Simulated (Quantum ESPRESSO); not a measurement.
# LiH: electronic free energy of the static lattice less the lowest against volume, fitted and tested on a withheld row

The database entry behind the starting cell differs from later determinations by our own check (the deuteride, about 0.2 % short), so it need not match the best structure at ambient conditions.

System: LiH, 1 Li and 1 H in the cell, space group Fm-3m. From the study “LiH (Fm-3m): how pressure shifts the optical phonon”.

Method: DFT LDA, scalar-relativistic, plane waves, PseudoDojo norm-conserving pseudopotentials (Quantum ESPRESSO 7.5). Settings shared by all rows: cutoff 81 Ry, 12×12×12 k-mesh, fixed occupations, SCF threshold 1.00e-12 Ry.

Each row is one run; the cell is scaled evenly and the fractional positions agree within 0.0002.

The table, with one value held back (times on 4 MPI ranks of Arm Neoverse V2, shared host):

```tsv
volume (Å³/atom)	electronic free energy of the static lattice less the lowest (meV/atom)	time
7.0199	3.730	1.7 s
7.2439	?	1.6 s
7.468	0.000	1.7 s
7.692	0.814	1.5 s
7.9161	3.127	1.5 s
```

**Question.** What electronic free energy of the static lattice less the lowest should the row at volume = 7.2439 Å³/atom hold? Fit a suitable law to the other rows.

**Law.** Energy against volume follows the Birch–Murnaghan form, which is a polynomial in the Eulerian strain: second order (which fixes B′ at 4), a parabola in t = (V/7.468)^(−2/3) − 1. In symbols, E = c0 + c1 t + c2 t², with electronic free energy of the static lattice less the lowest in meV/atom.

**Fit.** Least squares on 4 rows gives c0 = -0.0065997, c1 = -0.97256 and c2 = 2130.37.

```tsv
volume (Å³/atom)	t	computed	fit	computed − fit
7.0199	0.042115	3.730	3.7310	-0.0010
7.468	0	0.000	-0.0066	0.0066
7.692	-0.01951	0.814	0.8232	-0.0092
7.9161	-0.038103	3.127	3.1234	0.0036
```

The slope vanishes at t = 2.28e-4, so the minimum lies at V = 7.468 × (1 + t)^(−3/2) = 7.465 Å³/atom. There B = V d²E/dV² = (4/9)(1 + t)² (d²E/dt²) / V = 40.7 GPa.

**Prediction.** At volume = 7.2439 Å³/atom, t = 0.020519, so the law predicts 0.8704 meV/atom. The computed value is 0.892 meV/atom, 0.0216 above the prediction. The row lies between fitted rows, so this is an interpolation.

[Host names and launcher messages were left out of these logs when they were recorded.]

[Logs are printed without paths, hosts, clocks, repeated set-up lines and the standing remarks that a program may print on its own settings, such as how far it seeks lower states.]

[Hosts, paths, dates, database ids (printed as entryN), source tags and the programs' standing remarks are cut or masked in the printed files.]
